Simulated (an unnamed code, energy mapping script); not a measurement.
# GdMg: exchange couplings from total energies, part 2 of 3

How strongly do the moments of GdMg couple under PBE+U (6 eV)? The plan is to run several orders and fit a Heisenberg model.

PBE with U = 6 eV on Gd f, ortho-atomic projectors; plane waves, U on orthogonalised atomic orbitals unless named otherwise, collinear spin, no spin–orbit coupling.

So far. Step 4 (Parallel start in cell A (4 atoms)): The run ends ferromagnetic.

## Step 5: Run 2 (compensated +−; cell A, 4 atoms)

This order reverses 6 of the 6 neighbours at 3.82 Å, 0 of the 12 neighbours at 5.41 Å and 8 of the 8 neighbours at 6.62 Å, counted for an average magnetic atom.

Input file input.yaml:

```yaml
crystal:
  lattice:
    - [-3.824, 0.0, -3.824]
    - [0.0, -3.824, -3.824]
    - [-3.824, -3.824, 0.0]
  atoms:
    - { symbol: Gd, position: [0.5, 0.5, 0.5], spin: 7.0 }
    - { symbol: Gd, position: [0.0, 0.0, 0.0], spin: -7.0 }
    - { symbol: Mg, position: [0.25, 0.25, 0.25] }
    - { symbol: Mg, position: [0.75, 0.75, 0.75] }
magnetization:
  spin_polarized: true
kpoints:
  mp_grid: { grid: [9, 9, 9] }
hamiltonian:
  xc: pbe
  hubbard:
    sites:
      - { species: Gd, l: f, u_eff: 6.0 }
      - { site: 0, l: f, u_eff: 6.0, starting_ns: [{ spin: up, occupation_matrix: gd1_major }, { spin: down, occupation_matrix: gd1_minor }] }
      - { site: 1, l: f, u_eff: 6.0, starting_ns: [{ spin: up, occupation_matrix: gd1_minor }, { spin: down, occupation_matrix: gd1_major }] }
    projectors: ortho-atomic
    occupation_matrices:
      gd1_major:
        matrix:
          - [0.999, 0.0, 0.0, 0.0, 0.0, 0.0, 0.0]
          - [0.0, 0.999, 0.0, 0.0, 0.0, 0.0, 0.0]
          - [0.0, 0.0, 0.999, 0.0, 0.0, 0.0, 0.0]
          - [0.0, 0.0, 0.0, 0.999, 0.0, 0.0, 0.0]
          - [0.0, 0.0, 0.0, 0.0, 0.999, 0.0, 0.0]
          - [0.0, 0.0, 0.0, 0.0, 0.0, 0.999, 0.0]
          - [0.0, 0.0, 0.0, 0.0, 0.0, 0.0, 0.999]
      gd1_minor:
        matrix:
          - [0.001, 0.0, 0.0, 0.0, 0.0, 0.0, 0.0]
          - [0.0, 0.001, 0.0, 0.0, 0.0, 0.0, 0.0]
          - [0.0, 0.0, 0.001, 0.0, 0.0, 0.0, 0.0]
          - [0.0, 0.0, 0.0, 0.002, 0.0, 0.0, 0.0]
          - [0.0, 0.0, 0.0, 0.0, 0.001, 0.0, 0.0]
          - [0.0, 0.0, 0.0, 0.0, 0.0, 0.001, 0.0]
          - [0.0, 0.0, 0.0, 0.0, 0.0, 0.0, 0.001]
scf:
  occupations: { method: fermi_dirac, width: 0.1 }
output:
  eigenvalues: true
  write_density: true
  write_potential: true
  elf: true
  volumetric_format: npy
```

Started as:

```
$ dft run input.yaml --threads 4 --pin off --max-ram 8192MiB --backend cpu --events-out ev --progress --plain --runs-dir out
```

Numbers of over 12 decimals in the logs are rounded to 6 here.

Output:

```text
[...]
Crystal: 4 atoms, lattice volume = 111.837 Å³
Basis set: ecut = 420 eV, 2133 PW (Γ)
Bands: 42, of which v1, the nominal top of the filled ones, is band 28 counted from 1 (27 counted from 0)
Symmetry: 16 space group operations
k-points: 75 of 729
[...]
Starting moments: Σ|m| = 14 μB on 2 of 4 sites
[...]
SCF iter   1: F=—  HF=-22512.718974 eV  |F-HF|=—  |Δ(HF+E_count)|=         —  Δρ=3.62e-2 (↑3.62e-2 ↓3.62e-2)  dr2=2.09e0  dr2_m=8.43e-1  M=0.000 μB ∫|m|=14.510 μB  β_m=1.00  ethr=3.10e-3  ⟨swp⟩=6.0  Hψ=13233  notcnv=0  defer=6
[...]
SCF iter  12: F=-22512.187596 eV  HF=-22512.187596 eV  |F-HF|=9.92e-9  |Δ(HF+E_count)|=   2.26e-8  Δρ=1.84e-6 (↑1.84e-6 ↓1.84e-6)  dr2=2.40e-8  dr2_m=8.72e-11  M=0.000 μB ∫|m|=14.826 μB  ethr=1.79e-10  ⟨swp⟩=8.3  Hψ=8953  notcnv=0
SCF 1 converged in 12 iterations: F = -22512.187596 eV  dr2 = 2.40e-8
[...]
SCF converged after 12 iterations
Magnetization: 0.0000 μB (28.0000 up, 28.0000 down)
Absolute magnetization: 14.8261 μB (∫|ρ↑−ρ↓|, with the PAW one-centre terms)
[...]
Per-site moments (μB) at R_I (Å): [(7.231635, 1.366068), (-7.231635, 1.366068), (1.5323197124146764e-18, 1.366068), (-1.5323197124148145e-18, 1.366068)]
Free energy (F): -22512.187596 eV
[...]
Internal energy: -22512.045353 eV  (E = F + TS)
E sigma→0 (E₀):  -22512.116474 eV
Entropy (-TS):   -0.142243 eV (-35.561 meV/atom)
Fermi energy:    9.473877 eV
[...]
--- Specified on-site occupations, and those of the state reported ---
  electrons in the specified blocks: 14.0020 specified, 14.0059 found
[...]
--- Band table (eV; the first three rows and the last of 150) ---
  k-point 0 ↑: bands = [... 24 lower, 8.0896, 8.0896, 8.0896, 9.0899, 9.0899, 11.0777, 12.2319, 12.2319, ... 10 higher]
  k-point 1 ↑: bands = [... 24 lower, 7.9197, 8.1736, 8.1736, 9.1276, 9.1276, 11.3775, 12.0959, 12.1956, ... 10 higher]
  k-point 2 ↑: bands = [... 24 lower, 7.5348, 8.4151, 8.4151, 9.2336, 9.2336, 11.3397, 11.8229, 11.9421, ... 10 higher]
  k-point 74 ↓: bands = [... 24 lower, 6.7736, 6.8803, 8.6406, 9.6652, 9.9343, 9.9831, 10.6391, 10.8316, ... 10 higher]
Occupation matrices written to <dir>
```

Elapsed: 8.7 s, on 4 threads of Arm Neoverse V1, shared host; peak memory 0.84 GiB; 34 s of CPU time.

Spin moment in the sphere by atom:

| atom | spin moment in the sphere (μB) |
| --- | --- |
| Gd1 | 7.23 |
| Gd2 | -7.23 |
| Mg3 | 0.00 |
| Mg4 | 0.00 |

The run ends antiferromagnetic, 50.37 meV a magnetic atom above the parallel order of its cell (energies taken at zero occupation width, not the printed F).

Spin density in the ac plane at fractional y = 0.000, with atoms of Gd within 0.2 Å of it.

Values in e/Å³, 15 rows by 15 columns, each cell a mean:
```
-11  -7  -1   0   0   0   0   0   0   0   0   0   0  -1  -5
 -3  -3  -1   0   0   0   0   0   0   0   0   0   0   0  -1
  0   0   0   0   0   0   0   0   0   0   0   0   0   0   0
  0   0   0   0   0   0   0   0   0   0   0   0   0   0   0
  0   0   0   0   0   0   0   0   0   0   0   0   0   0   0
  0   0   0   0   0   0   0   0   0   0   0   0   0   0   0
  0   0   0   0   0   0   0   0   0   0   0   0   0   0   0
  0   0   0   0   0   0   0   0   0   0   0   0   0   0   0
  0   0   0   0   0   0   0   0   0   0   0   0   0   0   0
  0   0   0   0   0   0   0   0   0   0   0   0   0   0   0
  0   0   0   0   0   0   0   0   0   0   0   0   0   0   0
  0   0   0   0   0   0   0   0   0   0   0   0   0   0   0
 -1   0   0   0   0   0   0   0   0   0   0   0   0  -1  -1
 -5  -1   0   0   0   0   0   0   0   0   0   0   0  -3  -7
-13  -5  -1   0   0   0   0   0   0   0   0   0   0  -3 -11
```
Columns run along a (5.4 Å), rows up along c (5.4 Å). Atoms in or near the plane, at fractional coordinates: Gd at (0.00, 0.00).

ELF in the ac plane at fractional y = 0.000, with atoms of Gd within 0.2 Å of it. It is the smooth field of the valence electrons, not physical close to the nuclei.

Values, 15 rows by 15 columns, each cell a mean:
```
0.50 0.73 0.79 0.44 0.15 0.31 0.60 0.72 0.73 0.65 0.42 0.17 0.30 0.72 0.78
0.81 0.83 0.79 0.49 0.16 0.22 0.50 0.64 0.66 0.64 0.55 0.31 0.15 0.36 0.72
0.56 0.67 0.62 0.37 0.14 0.20 0.43 0.54 0.50 0.48 0.51 0.46 0.27 0.15 0.30
0.18 0.26 0.26 0.17 0.13 0.24 0.44 0.50 0.36 0.25 0.31 0.44 0.46 0.31 0.17
0.25 0.17 0.14 0.15 0.21 0.36 0.53 0.56 0.38 0.19 0.17 0.31 0.51 0.55 0.42
0.56 0.43 0.33 0.32 0.39 0.53 0.64 0.66 0.54 0.31 0.19 0.25 0.48 0.64 0.65
0.71 0.64 0.55 0.49 0.53 0.62 0.70 0.73 0.69 0.54 0.38 0.36 0.50 0.66 0.73
0.74 0.71 0.60 0.47 0.44 0.55 0.68 0.74 0.73 0.66 0.56 0.50 0.54 0.64 0.72
0.69 0.69 0.59 0.37 0.24 0.31 0.52 0.68 0.70 0.64 0.53 0.44 0.43 0.50 0.60
0.47 0.59 0.58 0.39 0.19 0.16 0.31 0.55 0.62 0.53 0.36 0.24 0.20 0.22 0.31
0.19 0.33 0.49 0.47 0.30 0.19 0.24 0.44 0.53 0.39 0.21 0.13 0.14 0.16 0.15
0.26 0.16 0.26 0.44 0.47 0.39 0.37 0.47 0.49 0.32 0.15 0.17 0.37 0.49 0.44
0.68 0.38 0.16 0.26 0.49 0.58 0.59 0.60 0.55 0.33 0.14 0.26 0.62 0.79 0.79
0.78 0.74 0.38 0.16 0.33 0.59 0.69 0.71 0.64 0.43 0.17 0.26 0.67 0.83 0.73
0.33 0.78 0.68 0.26 0.19 0.47 0.69 0.74 0.71 0.56 0.25 0.18 0.56 0.81 0.50
```
Columns run along a (5.4 Å), rows up along c (5.4 Å). Atoms in or near the plane, at fractional coordinates: Gd at (0.00, 0.00).

## Step 6: Another try at this order

The input is changed once more, to see how this run answers a poor choice.

input.yaml: that of step 5 with these lines changed.

```diff
@@ -6,3 +6,3 @@
   atoms:
-    - { symbol: Gd, position: [0.5, 0.5, 0.5], spin: 7.0 }
+    - { symbol: GDx, position: [0.5, 0.5, 0.5], spin: 7.0 }
     - { symbol: Gd, position: [0.0, 0.0, 0.0], spin: -7.0 }
@@ -43,7 +43,4 @@
   occupations: { method: fermi_dirac, width: 0.1 }
+  max_iter: 60
 output:
   eigenvalues: true
-  write_density: true
-  write_potential: true
-  elf: true
-  volumetric_format: npy
```

Output:

```text
Error: YAML parse error: error: line 7 column 17: `GDx` is not an element symbol (H … Og, case-exact)
 --> <input>:7:17
  |
5 |     - [-3.824, -3.824, 0.0]
6 |   atoms:
7 |     - { symbol: GDx, position: [0.5, 0.5, 0.5], spin: 7.0 }
  |                 ^ `GDx` is not an element symbol (H … Og, case-exact)
8 |     - { symbol: Gd, position: [0.0, 0.0, 0.0], spin: -7.0 }
9 |     - { symbol: Mg, position: [0.25, 0.25, 0.25] }
  |
```

The job ended after 0.02 s (4 threads; peak memory 0.02 GiB).

The program refused the input before any cycle.

The program's message: “Error: YAML parse error: error: line 7 column 17: `GDx` is not an element symbol (H … Og, case-exact)”

The change that led to it: crystal.atoms[0].symbol = "GDx".

## Step 7: Run 3 (parallel; cell B, 4 atoms)

A new cell needs its own zero of energy.

This run holds the same structure in another cell (a 5.408 → 3.824 Å, b 5.408 → 3.824 Å, c 5.408 → 7.648 Å, α 60.0 → 90.0°, β 60.0 → 90.0°, γ 60.0 → 90.0°).

Input file input.yaml:

```yaml
crystal:
  lattice:
    - [3.824, 0.0, 0.0]
    - [0.0, 3.824, 0.0]
    - [0.0, 0.0, 7.648]
  atoms:
    - { symbol: Gd, position: [0.0, 0.0, 0.0], spin: 7.0 }
    - { symbol: Gd, position: [0.0, 0.0, 0.5], spin: 7.0 }
    - { symbol: Mg, position: [0.5, 0.5, 0.25] }
    - { symbol: Mg, position: [0.5, 0.5, 0.75] }
magnetization:
  spin_polarized: true
kpoints:
  mp_grid: { grid: [10, 10, 5] }
hamiltonian:
  xc: pbe
  hubbard:
    sites:
      - { species: Gd, l: f, u_eff: 6.0 }
      - { site: 0, l: f, u_eff: 6.0, starting_ns: [{ spin: up, occupation_matrix: gd1_major }, { spin: down, occupation_matrix: gd1_minor }] }
      - { site: 1, l: f, u_eff: 6.0, starting_ns: [{ spin: up, occupation_matrix: gd1_major }, { spin: down, occupation_matrix: gd1_minor }] }
    projectors: ortho-atomic
    occupation_matrices:
      gd1_major:
        matrix:
          - [0.999, 0.0, 0.0, 0.0, 0.0, 0.0, 0.0]
          - [0.0, 0.999, 0.0, 0.0, 0.0, 0.0, 0.0]
          - [0.0, 0.0, 0.999, 0.0, 0.0, 0.0, 0.0]
          - [0.0, 0.0, 0.0, 0.999, 0.0, 0.0, 0.0]
          - [0.0, 0.0, 0.0, 0.0, 0.999, 0.0, 0.0]
          - [0.0, 0.0, 0.0, 0.0, 0.0, 0.999, 0.0]
          - [0.0, 0.0, 0.0, 0.0, 0.0, 0.0, 0.999]
      gd1_minor:
        matrix:
          - [0.001, 0.0, 0.0, 0.0, 0.0, 0.0, 0.0]
          - [0.0, 0.001, 0.0, 0.0, 0.0, 0.0, 0.0]
          - [0.0, 0.0, 0.001, 0.0, 0.0, 0.0, 0.0]
          - [0.0, 0.0, 0.0, 0.002, 0.0, 0.0, 0.0]
          - [0.0, 0.0, 0.0, 0.0, 0.001, 0.0, 0.0]
          - [0.0, 0.0, 0.0, 0.0, 0.0, 0.001, 0.0]
          - [0.0, 0.0, 0.0, 0.0, 0.0, 0.0, 0.001]
scf:
  occupations: { method: fermi_dirac, width: 0.1 }
output:
  eigenvalues: true
```

Output:

```text
[...]
Crystal: 4 atoms, lattice volume = 111.837 Å³
Basis set: ecut = 420 eV, 2153 PW (Γ)
Bands: 42, of which v1, the nominal top of the filled ones, is band 28 counted from 1 (27 counted from 0)
Symmetry: 32 space group operations
[...]
k-points: 63 of 500
[...]
Starting moments: Σ|m| = 14 μB on 2 of 4 sites
[...]
k-point 0 ↑: bands = [... 24 lower, 1.0211, 1.0211, 1.0282, 1.0374, 1.0493, 1.0493, 3.6328, 6.1758, ... 10 higher]
  k-point 1 ↑: bands = [... 24 lower, 1.0230, 1.0230, 1.0291, 1.0365, 1.0462, 1.0462, 3.7651, 5.5050, ... 10 higher]
  k-point 2 ↑: bands = [... 24 lower, 1.0292, 1.0292, 1.0314, 1.0342, 1.0384, 1.0384, 4.1484, 4.7465, ... 10 higher]
  k-point 62 ↓: bands = [... 24 lower, 11.8277, 12.1460, 12.2977, 12.2977, 12.3109, 12.3109, 12.3816, 12.3816, ... 10 higher]
Occupation matrices written to <dir>
[key lines of the parts left out:]
SCF converged after 12 iterations
Magnetization: 15.5824 μB (35.7912 up, 20.2088 down)
Free energy (F): -22512.271518 eV
Fermi energy:    9.492735 eV
```

Run time: 13 s. Hardware: 4 threads; peak memory 0.77 GiB; 48 s of CPU time.

The run ends ferromagnetic. For each magnetic atom its energy differs from the parallel run of the first cell by -1.11 meV, an error that one common reference would have brought in.

## Step 8: Run 4 (compensated +−; cell B, 4 atoms)

This order reverses 2 of the 6 neighbours at 3.82 Å, 8 of the 12 neighbours at 5.41 Å and 8 of the 8 neighbours at 6.62 Å, counted for an average magnetic atom.

input.yaml: that of step 7 with these lines changed.

```diff
@@ -7,3 +7,3 @@
     - { symbol: Gd, position: [0.0, 0.0, 0.0], spin: 7.0 }
-    - { symbol: Gd, position: [0.0, 0.0, 0.5], spin: 7.0 }
+    - { symbol: Gd, position: [0.0, 0.0, 0.5], spin: -7.0 }
     - { symbol: Mg, position: [0.5, 0.5, 0.25] }
@@ -20,3 +20,3 @@
       - { site: 0, l: f, u_eff: 6.0, starting_ns: [{ spin: up, occupation_matrix: gd1_major }, { spin: down, occupation_matrix: gd1_minor }] }
-      - { site: 1, l: f, u_eff: 6.0, starting_ns: [{ spin: up, occupation_matrix: gd1_major }, { spin: down, occupation_matrix: gd1_minor }] }
+      - { site: 1, l: f, u_eff: 6.0, starting_ns: [{ spin: up, occupation_matrix: gd1_minor }, { spin: down, occupation_matrix: gd1_major }] }
     projectors: ortho-atomic
```

Output:

```text
[...]
Crystal: 4 atoms, lattice volume = 111.837 Å³
Basis set: ecut = 420 eV, 2153 PW (Γ)
Bands: 42, of which v1, the nominal top of the filled ones, is band 28 counted from 1 (27 counted from 0)
Symmetry: 16 space group operations
[...]
k-points: 63 of 500
[...]
Starting moments: Σ|m| = 14 μB on 2 of 4 sites
[...]
k-point 1 ↑: bands = [... 24 lower, 5.7906, 7.6585, 8.8752, 9.1293, 10.2396, 10.9981, 10.9981, 12.2261, ... 10 higher]
  k-point 2 ↑: bands = [... 24 lower, 5.0471, 8.4680, 8.9211, 9.0442, 10.1351, 11.2240, 11.2240, 12.1192, ... 10 higher]
  k-point 62 ↓: bands = [... 24 lower, 7.5680, 8.4440, 8.4440, 8.9876, 8.9876, 9.8577, 11.0317, 11.9351, ... 10 higher]
Occupation matrices written to <dir>
[key lines of the parts left out:]
SCF converged after 12 iterations
Magnetization: 0.0000 μB (28.0000 up, 28.0000 down)
Free energy (F): -22512.270051 eV
Fermi energy:    9.471074 eV
```

It took 6.8 s on 4 threads; peak memory 0.75 GiB; 26 s of CPU time.

The run ends antiferromagnetic, 7.49 meV a magnetic atom above the parallel order of its cell (energies taken at zero occupation width, not the printed F).

## Step 9: Order 5: parallel, cell C of 4 atoms

A new cell needs its own zero of energy.

This run holds the same structure in another cell (b 3.824 → 5.408 Å, c 7.648 → 5.408 Å).

input.yaml: that of step 8 with these lines changed.

```diff
@@ -2,10 +2,10 @@
   lattice:
-    - [3.824, 0.0, 0.0]
-    - [0.0, 3.824, 0.0]
-    - [0.0, 0.0, 7.648]
+    - [-3.824, 0.0, 0.0]
+    - [0.0, 3.824, 3.824]
+    - [0.0, 3.824, -3.824]
   atoms:
     - { symbol: Gd, position: [0.0, 0.0, 0.0], spin: 7.0 }
-    - { symbol: Gd, position: [0.0, 0.0, 0.5], spin: -7.0 }
-    - { symbol: Mg, position: [0.5, 0.5, 0.25] }
-    - { symbol: Mg, position: [0.5, 0.5, 0.75] }
+    - { symbol: Gd, position: [0.0, 0.5, 0.5], spin: 7.0 }
+    - { symbol: Mg, position: [0.5, 0.5, 0.0] }
+    - { symbol: Mg, position: [0.5, 0.0, 0.5] }
 magnetization:
@@ -13,3 +13,3 @@
 kpoints:
-  mp_grid: { grid: [10, 10, 5] }
+  mp_grid: { grid: [10, 7, 7] }
 hamiltonian:
@@ -20,3 +20,3 @@
       - { site: 0, l: f, u_eff: 6.0, starting_ns: [{ spin: up, occupation_matrix: gd1_major }, { spin: down, occupation_matrix: gd1_minor }] }
-      - { site: 1, l: f, u_eff: 6.0, starting_ns: [{ spin: up, occupation_matrix: gd1_minor }, { spin: down, occupation_matrix: gd1_major }] }
+      - { site: 1, l: f, u_eff: 6.0, starting_ns: [{ spin: up, occupation_matrix: gd1_major }, { spin: down, occupation_matrix: gd1_minor }] }
     projectors: ortho-atomic
```

Output:

```text
[...]
Crystal: 4 atoms, lattice volume = 111.837 Å³
Basis set: ecut = 420 eV, 2137 PW (Γ)
Bands: 42, of which v1, the nominal top of the filled ones, is band 28 counted from 1 (27 counted from 0)
Symmetry: 16 space group operations
k-points: 96 of 490
[...]
Starting moments: Σ|m| = 14 μB on 2 of 4 sites
[...]
k-point 0 ↑: bands = [... 24 lower, 1.0215, 1.0227, 1.0227, 1.0375, 1.0468, 1.0519, 3.6324, 6.5859, ... 10 higher]
  k-point 1 ↑: bands = [... 24 lower, 1.0210, 1.0225, 1.0230, 1.0366, 1.0449, 1.0506, 3.7677, 6.5795, ... 10 higher]
  k-point 2 ↑: bands = [... 24 lower, 1.0204, 1.0219, 1.0275, 1.0340, 1.0397, 1.0466, 4.1612, 6.2630, ... 10 higher]
  k-point 95 ↓: bands = [... 24 lower, 12.0467, 12.1462, 12.2093, 12.2096, 12.2577, 12.2851, 12.2918, 12.3000, ... 10 higher]
Occupation matrices written to <dir>
[key lines of the parts left out:]
SCF converged after 12 iterations
Magnetization: 15.5844 μB (35.7922 up, 20.2078 down)
Free energy (F): -22512.270948 eV
Fermi energy:    9.493403 eV
```

Wall time 19 s (4 threads); peak memory 0.97 GiB.

The run ends ferromagnetic. For each magnetic atom its energy differs from the parallel run of the first cell by -0.77 meV, an error that one common reference would have brought in.

## Step 10: Order 6: compensated +−, cell C of 4 atoms

This order reverses 4 of the 6 neighbours at 3.82 Å, 8 of the 12 neighbours at 5.41 Å and 0 of the 8 neighbours at 6.62 Å, counted for an average magnetic atom.

input.yaml: that of step 9 with these lines changed.

```diff
@@ -7,3 +7,3 @@
     - { symbol: Gd, position: [0.0, 0.0, 0.0], spin: 7.0 }
-    - { symbol: Gd, position: [0.0, 0.5, 0.5], spin: 7.0 }
+    - { symbol: Gd, position: [0.0, 0.5, 0.5], spin: -7.0 }
     - { symbol: Mg, position: [0.5, 0.5, 0.0] }
@@ -20,3 +20,3 @@
       - { site: 0, l: f, u_eff: 6.0, starting_ns: [{ spin: up, occupation_matrix: gd1_major }, { spin: down, occupation_matrix: gd1_minor }] }
-      - { site: 1, l: f, u_eff: 6.0, starting_ns: [{ spin: up, occupation_matrix: gd1_major }, { spin: down, occupation_matrix: gd1_minor }] }
+      - { site: 1, l: f, u_eff: 6.0, starting_ns: [{ spin: up, occupation_matrix: gd1_minor }, { spin: down, occupation_matrix: gd1_major }] }
     projectors: ortho-atomic
```

Output:

```text
[...]
Crystal: 4 atoms, lattice volume = 111.837 Å³
Basis set: ecut = 420 eV, 2137 PW (Γ)
Bands: 42, of which v1, the nominal top of the filled ones, is band 28 counted from 1 (27 counted from 0)
Symmetry: 8 space group operations
k-points: 96 of 490
[...]
Starting moments: Σ|m| = 14 μB on 2 of 4 sites
[...]
k-point 0 ↑: bands = [... 24 lower, 6.7714, 8.6084, 9.1006, 9.5935, 9.6761, 9.6761, 11.4732, 11.4732, ... 10 higher]
  k-point 1 ↑: bands = [... 24 lower, 6.7677, 8.3665, 9.1308, 9.2928, 9.6547, 10.2272, 11.4391, 11.5153, ... 10 higher]
  k-point 2 ↑: bands = [... 24 lower, 6.4831, 8.1820, 9.2142, 9.3235, 9.5911, 10.5731, 11.3708, 11.6213, ... 10 higher]
  k-point 95 ↓: bands = [... 24 lower, 6.8009, 8.6673, 9.1108, 9.2691, 9.5484, 9.9267, 10.0198, 11.2917, ... 10 higher]
Occupation matrices written to <dir>
[key lines of the parts left out:]
SCF converged after 13 iterations
Magnetization: 0.0000 μB (28.0000 up, 28.0000 down)
Free energy (F): -22512.253288 eV
Fermi energy:    9.483930 eV
```

Run time: 11 s. Hardware: 4 threads; peak memory 0.94 GiB; 43 s of CPU time.

The run ends antiferromagnetic, 18.47 meV a magnetic atom above the parallel order of its cell (energies taken at zero occupation width, not the printed F).

(Continued in part 3 of 3.)

[Logs and program files are shortened in this print: banners, set-up blocks, solver, clock and traceback lines can be left out without a mark of their own.]

[Logs are printed without paths, hosts, clocks, repeated set-up lines and the standing remarks that a program may print on its own settings, such as how far it seeks lower states.]

[Hosts, paths, dates, database ids (printed as entryN), source tags and the programs' standing remarks are cut or masked in the printed files.]

[Where a cell is said to come from a database of computed structures, the database is the Materials Project.]
